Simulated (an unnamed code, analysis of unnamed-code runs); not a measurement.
# Charge state −1 of Ca_Ga in GaP (F-43m), part 2 of 2

How does the lattice of GaP (F-43m) respond to Ca_Ga at charge −1, and which states lie at the filling edge? The model is a cell of 64 host atoms with 1 Ga taken out and 1 Ca put in.

unnamed code; plane-wave PAW DFT, PBE; relaxation and single points of a defect supercell at fixed charge in a uniform background.

So far: Starting point; Geometry, PBE.

### 3. Levels and charges at this geometry

Level of this step: plane-wave PAW DFT, PBE; single point of a charged defect supercell on the structure relaxed with PBE (unnamed code).

The relaxed structure is kept and the sampling changed to a 2×2×2 shifted mesh. This run also reports how far each state near the gap is spread.

The sampling is now a 2×2×2 shifted mesh.

File qm1.point/input.yaml:

```yaml
crystal:
  checkpoint: "../qm1.relax_smeared.run"
  host: checkpoint
total_charge: -1
basis:
  ecutwfc: 420
  xc_grid: 2
hamiltonian:
  xc: pbe
kpoints:
  mp_grid: { grid: [2, 2, 2], shift: [0.5, 0.5, 0.5] }
scf:
  occupations: { method: fermi_dirac, width: 0.01 }
  max_iter: 60
output:
  forces: true
  eigenvalues: true
  charged_corrections:
    epsilon: 10.63
    static_epsilon: 12.86
    defect_position: [0.5, 0.5, 0.5]
  eigenstates: { localisation: true }
  populations: true
  band_densities: [{ bands: [v1, v1] }, { bands: [c1, c1] }]
  write_density: true
  write_potential: true
  volumetric_format: npy
checkpoint:
  read: "../qm1.relax_smeared.run"
  write: "../qm1.point.run"
  compress: false
  write_wavefunctions: false
  write_every: 100000
```

Started as:

```bash
$ dft run input.yaml --threads 4 --pin off --max-ram 14131MiB --backend cpu --events-out ev --progress --plain --runs-dir out
```

Numbers of over 12 decimals in the logs are rounded to 6 here.

What it wrote:

```text
[...]
crystal.checkpoint: the structure is that of <dir>, a `relax` run, at its step 5: its result, under pbe at a charge of -1 e; 64 atoms read, 0 with a starting moment; crystal.structure_sha256 for this input is
[...]
Crystal: 64 atoms, lattice volume = 1335.349 Å³
Basis set: ecut = 420 eV, 26001 PW (Γ), exchange–correlation on 150×150×150 points (8 copies of the dense FFT grid, shifted against one another)
Bands: 351, of which v1, the nominal top of the filled ones, is band 287 counted from 1 (286 counted from 0)
Symmetry: 1 space group operations
[...]
k-points: 4 of 8 (time reversal used)
[...]
SCF iter   7: F=-143291.831288 eV  HF=-143291.831288 eV  |F-HF|=1.42e-7  |Δ(HF+E_count)|=   1.85e-6  Δρ=2.29e-6  dr2=7.11e-8  ethr=1.74e-11  ⟨swp⟩=12.0  Hψ=10890  notcnv=0
SCF 1 converged in 7 iterations: F = -143291.831288 eV  dr2 = 7.11e-8
[...]
SCF converged after 7 iterations
Free energy (F): -143291.831288 eV
[...]
Internal energy: -143291.831288 eV  (E = F + TS)
E sigma→0 (E₀):  -143291.831288 eV
Fermi energy:    7.569364 eV
[...]
--- Forces (eV/Å), atoms counted from 1 ---
  atom   1  Ga     0.00105995    -0.00182212     0.00071430
  atom   2  Ga     0.00140392     0.00507154    -0.00647355
  [... 5 atoms left out ...]
  atom   8  P      0.02222657     0.02549894    -0.02500595
  [... 3 atoms left out ...]
  atom  12  Ga    -0.01345832     0.00341010     0.01314509
  [... 6 atoms left out ...]
  atom  19  Ga    -0.01197508    -0.01276589    -0.00435013
  [... 11 atoms left out ...]
  atom  31  P      0.02838132    -0.03031636     0.02797867
  [... 2 atoms left out ...]
  atom  34  Ga     0.00671407    -0.01478158     0.01500740
  [... 9 atoms left out ...]
  atom  44  Ga     0.01350269    -0.00388592     0.01373216
  [... 1 atom left out ...]
  atom  46  P     -0.02684112    -0.02757064    -0.02724269
  [... 4 atoms left out ...]
  atom  51  Ga     0.01423822    -0.01561618     0.00267230
  [... 1 atom left out ...]
  atom  53  P     -0.02754173     0.02843718     0.02982446
  [... 3 atoms left out ...]
  atom  57  Ca    -0.00063243    -0.00018671     0.00033557
  [... 7 atoms left out ...]
  max |Σ_I F_I| component: 2.27e-6 eV/Å
--- Charged-cell corrections in eV (Makov–Payne, q = -1.000 e, ε = 10.630 of the electrons, 12.860 with the ions) ---
[...]
E_corr1          = +0.174513  (monopole, q²α_M/2εL)
  F Makov-Payne    = n/a  (the rows are of the electrons' constant alone; dft place-levels tells what screens the charge)
[...]
--- Band table (eV) ---
[...]
[... further k-points left out ...]
--- Löwdin populations: 64 sites ---
  site symbol       q [e]
     0     Ga     12.9558
     1     Ga     12.9526
  [... 5 atoms left out ...]
     7      P      5.3772
  [... 3 atoms left out ...]
    11     Ga     12.9717
  [... 6 atoms left out ...]
    18     Ga     12.9717
  [... 11 atoms left out ...]
    30      P      5.3779
  [... 2 atoms left out ...]
    33     Ga     12.9717
  [... 9 atoms left out ...]
    43     Ga     12.9718
  [... 1 atom left out ...]
    45      P      5.3778
  [... 4 atoms left out ...]
    50     Ga     12.9719
  [... 1 atom left out ...]
    52      P      5.3779
  [... 3 atoms left out ...]
    56     Ca      8.3728
  [... 7 atoms left out ...]
  spilling = 0.003207 (of n_electrons = 574.000000)
--- Band densities, each state counted as filled ---
  window                                       electrons  max residual (eV)  cut levels
  bands: [v1, v1]                               2.000000             1.8e-9           1
  bands: [c1, c1]                               2.000000             5.7e-5           0
```

The job ended after 3.3 min (4 threads of Arm Neoverse V1, shared host; peak memory 7.6 GiB; 13 min of CPU time).

Under PBE at a 2×2×2 shifted mesh the largest force component on this structure is 0.03 eV/Å.

From eigenstates.tsv, first k-point; energies on the run's zero. The participation number counts the atoms that a state is spread over, of 64; bands count from 0.

| spin | band | energy (eV) | occupation | participation | largest share on | share |
| --- | --- | --- | --- | --- | --- | --- |
| both | 281 | 6.048 | 2.00 | 45.8 | P55 | 0.03 |
| both | 282 | 6.243 | 2.00 | 4.5 | P8 | 0.45 |
| both | 283 | 6.317 | 2.00 | 35.1 | P46 | 0.10 |
| both | 284 | 6.318 | 2.00 | 35.1 | P31 | 0.08 |
| both | 285 | 6.678 | 2.00 | 17.2 | P46 | 0.19 |
| both | 286 | 6.679 | 2.00 | 17.1 | P31 | 0.16 |
| both | 287 | 8.454 | 0.00 | 56.7 | Ga1 | 0.03 |
| both | 288 | 8.636 | 0.00 | 61.7 | Ga2 | 0.02 |
| both | 289 | 8.637 | 0.00 | 61.7 | Ga3 | 0.03 |
| both | 290 | 8.713 | 0.00 | 53.6 | P32 | 0.03 |
| both | 291 | 8.994 | 0.00 | 57.8 | Ga1 | 0.03 |

Under PBE at the first k-point of a 2×2×2 shifted mesh, the highest filled state is spread over 17 of 64 atoms, and the lowest empty one, 1.78 eV above it, is spread over 57 of 64 atoms.

Valence electrons by atom (Löwdin), nearest atoms first, with the excess over far atoms of the same element, which can also hold differences between inequivalent host sites (the log counts sites from 0):

| atom | distance from the centre (Å) | electrons | excess |
| --- | --- | --- | --- |
| Ca57 | 0.01 | 8.373 | - |
| P8 | 2.65 | 5.377 | 0.366 |
| P46 | 2.66 | 5.378 | 0.366 |
| P53 | 2.66 | 5.378 | 0.367 |
| P31 | 2.66 | 5.378 | 0.367 |
| Ga34 | 3.93 | 12.972 | 0.014 |
| Ga51 | 3.94 | 12.972 | 0.014 |
| Ga12 | 3.94 | 12.972 | 0.014 |

Smooth density of the highest filled band in the ac plane at fractional y = 0.500, through the centre, with atoms of Ga and Ca within 0.45 Å of it.

Ten steps, logarithmic in the rise over the least value, from '0' (0.00 × 1e-2 Å⁻³) to '9' (2.12 × 1e-2 Å⁻³), each cell a mean:
```
5444211000000013311100000111234
4554332111221100012221012332123
3434454322333200012332124554212
1124565422343200012333224565421
0024565432332100001233244455320
0013444773321000000123576233210
0001112554322221223212454222100
0011111233345543355542223333210
0123322112567653567764212333210
1123321013577763578875311222221
1122210013566788677764210011111
5200000012343699874443210000014
3211100001123799986543200000002
1122221001234676777764200122100
0123332112344432467764212333210
0012332123343212456653233343210
0012332212332111344323443232100
0001222441111000111123576232100
0000012332221000000121466454310
1111001123332110012221135665421
2333210122333210023321135555332
3344320011222210123321123333444
4334320000012211112210001123554
7433210000000125411000000013446
```
Columns run along a (11.0 Å), rows up along c (11.0 Å). Atoms in or near the plane, at fractional coordinates: Ga at (0.00, 0.00), Ga at (0.25, 0.25), Ga at (0.00, 0.50), Ga at (0.25, 0.75), Ga at (0.50, 0.00), Ga at (0.75, 0.25), Ca at (0.50, 0.50), Ga at (0.75, 0.75).

Smooth density of the lowest empty band in the ac plane at fractional y = 0.500, through the centre, with atoms of Ga and Ca within 0.45 Å of it.

Ten even steps from '_' (-1.85 × 1e-2 Å⁻³) to '@' (0.67 × 1e-2 Å⁻³), each cell a mean:
```
########################%%@@@@++%%@@@@%%######################
########################%%%%@@@@@@@@%%########################
############################%%%%%%%%##########################
############%%%%%%%%########################%%%%%%############
##########%%%%%%%%%%%%####################%%%%%%%%%%%%########
########%%%%%%--==%%%%%%################%%%%##::**%%%%########
########%%%%%%####%%%%##################%%%%%%##%%%%%%########
##########%%%%%%%%%%######################%%%%%%%%%%##########
%%############%%%%############################%%##############
@@%%%%####################################################%%%%
@@@@@@%%##############################################%%%%@@@@
__%%@@%%%%############################################%%@@@@++
++@@@@%%##############################################%%%%@@%%
@@@@%%%%################################################%%%%@@
%%%%######################################################%%%%
############%%%%%%%%########################%%%%%%############
##########%%%%%%%%%%%%####################%%%%%%%%%%%%########
########%%%%%%==++%%%%%%################%%%%##--**@@%%########
########%%%%%%****%%%%##################%%%%%%**##%%%%########
##########%%%%%%%%%%%%####################%%%%%%%%%%##########
##############%%%%############%%%%##########%%%%%%############
##########################%%%%@@%%%%##########################
########################%%@@@@@@@@@@%%%%######################
**####################%%%%@@@@__==@@@@%%######################
```
Columns run along a (11.0 Å), rows up along c (11.0 Å). Atoms in or near the plane, at fractional coordinates: Ga at (0.00, 0.00), Ga at (0.25, 0.25), Ga at (0.00, 0.50), Ga at (0.25, 0.75), Ga at (0.50, 0.00), Ga at (0.75, 0.25), Ca at (0.50, 0.50), Ga at (0.75, 0.75).

Electrostatic potential energy in the ac plane at fractional y = 0.500, through the centre, with atoms of Ga and Ca within 0.45 Å of it. With pseudopotentials it is smooth inside the atoms' cores, unlike the true potential.

Values in eV, 13 rows by 16 columns, each cell a mean:
```
-12   1   9  10  11  10   5 -10 -13   1   9  10  11  10   5 -10
  7   8   9   7   7   8   9   7   7   8   9   7   7   8   9   7
 11  10   4 -11 -13   1   9  11  11  10   5 -10 -13   0   9  10
 11  10   3 -14 -15   0  10  11  11  10   5 -13 -15  -2   9  11
  9   9   8   5   4   8   9   8   8   9   9   5   4   7   9   9
 -8   3   9  10  11  10   5  -7  -9   2   9  10  10  10   6  -5
-16  -3   9  11  11  10   1 -15 -16  -5   9  11  11  10   3 -15
 -2   6   9  10  10  10   7  -2  -4   5   9  10  10   9   7   0
 10   9   7   0  -1   7  10  10   9  10   8   1  -1   6   9  10
 11  10   2 -15 -15  -2  10  11  11  10   4 -14 -15  -4   9  11
 10  10   6  -7  -8   4   9  10  10  10   6  -6  -9   2   9  10
  3   7   9   9   9   9   8   4   3   7   9   9   9   9   8   4
-15  -2   9  11  11  10   3 -13 -15  -2   9  11  11  10   3 -13
```
Columns run along a (11.0 Å; values clipped at the 3rd and 97th percentile), rows up along c (11.0 Å). Atoms in or near the plane, at fractional coordinates: Ga at (0.00, 0.00), Ga at (0.25, 0.25), Ga at (0.00, 0.50), Ga at (0.25, 0.75), Ga at (0.50, 0.00), Ga at (0.75, 0.25), Ca at (0.50, 0.50), Ga at (0.75, 0.75).

### 4. A twin run

The same structure is run with another model, to see what that does to the forces and levels; the change is named below.

File qm1.try0/input.yaml:

```yaml
crystal:
  lattice:
    - [11.01196805, 0.0, 0.0]
    - [0.0, 0.0, -11.01196805]
    - [0.0, 11.01196805, 0.0]
  atoms:
    - { symbol: Ga, position: [-0.00011551, 0.00036129, 0.00035659] }
    - { symbol: Ga, position: [-0.00026905, 0.25055231, 0.25053144] }
[... 5 atom lines left out ...]
    - { symbol: P, position: [0.36094329, 0.36142488, 0.36138056] }
[... 3 atom lines left out ...]
    - { symbol: Ga, position: [0.24693468, 0.24739555, 0.49807535] }
[... 6 atom lines left out ...]
    - { symbol: Ga, position: [0.24690454, 0.49807713, 0.24733187] }
[... 11 atom lines left out ...]
    - { symbol: P, position: [0.36053814, 0.63974013, 0.63978309] }
[... 2 atom lines left out ...]
    - { symbol: Ga, position: [0.49761451, 0.24740961, 0.24739907] }
[... 7 atom lines left out ...]
    - { symbol: Ga, position: [0.50211195, 0.24729073, 0.753357] }
[... 1 atom line left out ...]
    - { symbol: Ga, position: [0.75295344, 0.24728274, 0.50256494] }
[... 1 atom line left out ...]
    - { symbol: P, position: [0.63921138, 0.36107292, 0.63963907] }
[... 3 atom lines left out ...]
    - { symbol: Ga, position: [0.50209663, 0.75341047, 0.24722686] }
    - { symbol: Ga, position: [0.75293062, 0.50253297, 0.24730087] }
[... 1 atom line left out ...]
    - { symbol: P, position: [0.63925958, 0.63975466, 0.36097176] }
[... 3 atom lines left out ...]
    - { symbol: Ca, position: [0.50016474, 0.50077027, 0.50063296] }
[... 6 atom lines left out ...]
    - { symbol: P, position: [0.87483402, 0.87526848, 0.87525304] }
  host:
    repeats: [2, 2, 2]
    atoms:
      - { symbol: Ga, position: [0.0, 0.0, 0.0] }
      - { symbol: Ga, position: [0.0, 0.5, 0.5] }
      # ... 6 more atoms of the perfect host
total_charge: -1
basis:
  ecutwfc: 420
  xc_grid: 2
hamiltonian:
  xc: pbe
  dispersion: d4
kpoints:
  mp_grid: { grid: [1, 1, 1] }
scf:
  occupations: { method: fermi_dirac, width: 0.01 }
  mixing: { algorithm: broyden, beta: 0.3 }
  convergence: { dr2_threshold: 1.0e-09 }
  max_iter: 60
output:
  forces: true
  eigenvalues: true
  charged_corrections:
    epsilon: 10.63
    static_epsilon: 12.86
    defect_position: [0.5, 0.5, 0.5]
```

What it wrote:

```text
[...]
Crystal: 64 atoms, lattice volume = 1335.349 Å³
Basis set: ecut = 420 eV, 26001 PW (Γ), exchange–correlation on 150×150×150 points (8 copies of the dense FFT grid, shifted against one another)
Bands: 351, of which v1, the nominal top of the filled ones, is band 287 counted from 1 (286 counted from 0)
Symmetry: 1 space group operations
[...]
k-points: 1
[...]
SCF iter   1: F=—  HF=-143313.243522 eV  |F-HF|=—  |Δ(HF+E_count)|=         —  Δρ=5.70e-3  dr2=3.98e-1  ethr=1.77e-3  ⟨swp⟩=8.0  Hψ=1517  notcnv=0  defer=12
[...]
SCF iter   3: F=—  HF=-143313.083162 eV  |F-HF|=—  |Δ(HF+E_count)|=   4.80e-2  Δρ=5.44e-4  dr2=4.20e-3  ethr=2.27e-5  ⟨swp⟩=3.0  Hψ=598  notcnv=0  defer=36  κ⁻¹=4.1e-3(r=2)
automatic band count: iteration 3 solves 333 bands in place of 351: the levels show a gap, and the empty bands left out lie too high to hold charge; the band table lists the bands solved (type scf.n_extra_bands for more)
SCF iter   4: F=—  HF=-143313.080343 eV  |F-HF|=—  |Δ(HF+E_count)|=   2.82e-3  Δρ=3.18e-4  dr2=1.09e-3  ethr=7.33e-7  ⟨swp⟩=2.0  Hψ=590  notcnv=0  defer=36  κ⁻¹=1.1e-3(r=3)
[...]
SCF iter  14: F=-143313.081404 eV  HF=-143313.081404 eV  |F-HF|=1.75e-10  |Δ(HF+E_count)|=  4.07e-10  Δρ=2.55e-7  dr2=4.58e-10  ethr=1.00e-12  ⟨swp⟩=4.0  Hψ=1190  notcnv=0
SCF 1 converged in 14 iterations: F = -143313.081404 eV  dr2 = 4.58e-10
[...]
SCF converged after 14 iterations
Stability not checked: this state was not tested for a lower state beside it, because the mixer in use, unlike msr1, does not test its closes by its own steps (another_mixer; see scf.mixing.algorithm and scf.lower_state_search)
Free energy (F): -143313.081404 eV
[...]
Internal energy: -143313.081404 eV  (E = F + TS)
E sigma→0 (E₀):  -143313.081404 eV
Fermi energy:    7.581674 eV
[...]
--- Forces (eV/Å), atoms counted from 1 ---
  atom   1  Ga     0.00112061    -0.00183291     0.00066820
  atom   2  Ga     0.00248762    -0.00340361     0.00198695
  [... 5 atoms left out ...]
  atom   8  P     -0.00412944    -0.00080100     0.00107373
  [... 3 atoms left out ...]
  atom  12  Ga    -0.00967050    -0.00224006     0.00934987
  [... 6 atoms left out ...]
  atom  19  Ga    -0.00814021    -0.00894903     0.00127976
  [... 11 atoms left out ...]
  atom  31  P      0.00113112    -0.00238357     0.00003129
  [... 2 atoms left out ...]
  atom  34  Ga     0.00112486    -0.01108024     0.01127327
  [... 9 atoms left out ...]
  atom  44  Ga     0.00972015     0.00212584     0.00986310
  [... 1 atom left out ...]
  atom  46  P      0.00079439    -0.00004963    -0.00036833
  [... 4 atoms left out ...]
  atom  51  Ga     0.01049821    -0.01185699    -0.00350552
  [... 1 atom left out ...]
  atom  53  P      0.00017670     0.00131693     0.00193575
  [... 3 atoms left out ...]
  atom  57  Ca    -0.00143245    -0.00108522     0.00164449
  [... 7 atoms left out ...]
  max |Σ_I F_I| component: 4.04e-8 eV/Å
[...]
E_corr1          = +0.174513  (monopole, q²α_M/2εL)
[...]
--- Band table (eV) ---
[...]
```

The job ended after 25 s (4 threads; peak memory 1.6 GiB).

The change under test: hamiltonian.dispersion = "d4", scf.mixing.algorithm = "broyden", scf.mixing.beta = 0.3 and scf.convergence.dr2_threshold = 1e-09. Keys that steer the run, such as step limits, occupations and the start, can differ too, as the input shows.

With another functional, other potentials or another cell content the total energies don't compare. The largest force component is 0.012 eV/Å, against 0.004 at the end of the first run.

From the caveats of place-levels on the PBE run of this state at a 2×2×2 shifted mesh, each cut to its opening words:

- charge −1: it parts from the run at its places by a charge that spreads by about 3.3 Å along one vector (1.9 Å or more is wide), by its potential at epsilon 10.63, taken [...]

### 5. Results

* charge: −1
* total moment: none, the run has no spin polarisation
* energy gained in the first finished relaxation of this state as set up: 2.51 eV, from the randomly displaced start
* largest displacement from the ideal sites: 0.27 Å
* neighbours of Ca57: P 2.66, P 2.66, P 2.66, P 2.66, Ga 3.94, Ga 3.94, Ga 3.94, Ga 3.94, Ga 3.94, Ga 3.94, Ga 3.94, Ga 3.94, Ga 3.94, Ga 3.94 Å
* move of Ca57 off its site: 0.01 Å
* highest filled state at the first k-point: spread over 17 of 64 atoms
* lowest empty state at the first k-point: 1.78 eV above it, spread over 57 of 64 atoms

What this shows: At charge −1 the cell relaxes by 2.51 eV from its start (a figure that depends in part on that start) in its first finished relaxation; after the last one (PBE) atoms stand up to 0.27 Å from the ideal sites; at the first k-point the highest filled state is spread over 17 of 64 atoms and the lowest empty one lies 1.78 eV above it. place-levels (PBE) holds charge −1 at 0 μB, and puts (0/−1) at 0.07 eV above the valence top, with a gap of 1.58 eV. The energy fell by 2.509 eV from the randomly displaced start; against the sites as typed, P31 ends farthest off, by 0.27 Å, once the mean shift is taken out. Against a neutral run at the same places, place-levels reads the difference in charge as wide (3.33 Å where it is widest against the cell, wide from 1.91 Å); the carrier so read can be that of either run. Keep in mind: PBE makes the gap too small and tends to spread out bound carriers.

[Logs are printed without paths, hosts, clocks, repeated set-up lines and the standing remarks that a program may print on its own settings, such as how far it seeks lower states.]

[Hosts, paths, dates, database ids (printed as entryN), source tags and the programs' standing remarks are cut or masked in the printed files.]

[A defect's name tells the site on which it was built; relaxed atoms can leave that site.]

[For some hosts the program warned that the k-mesh of the response run may be too coarse for force constants and the static dielectric constant; such warnings are not shown here.]
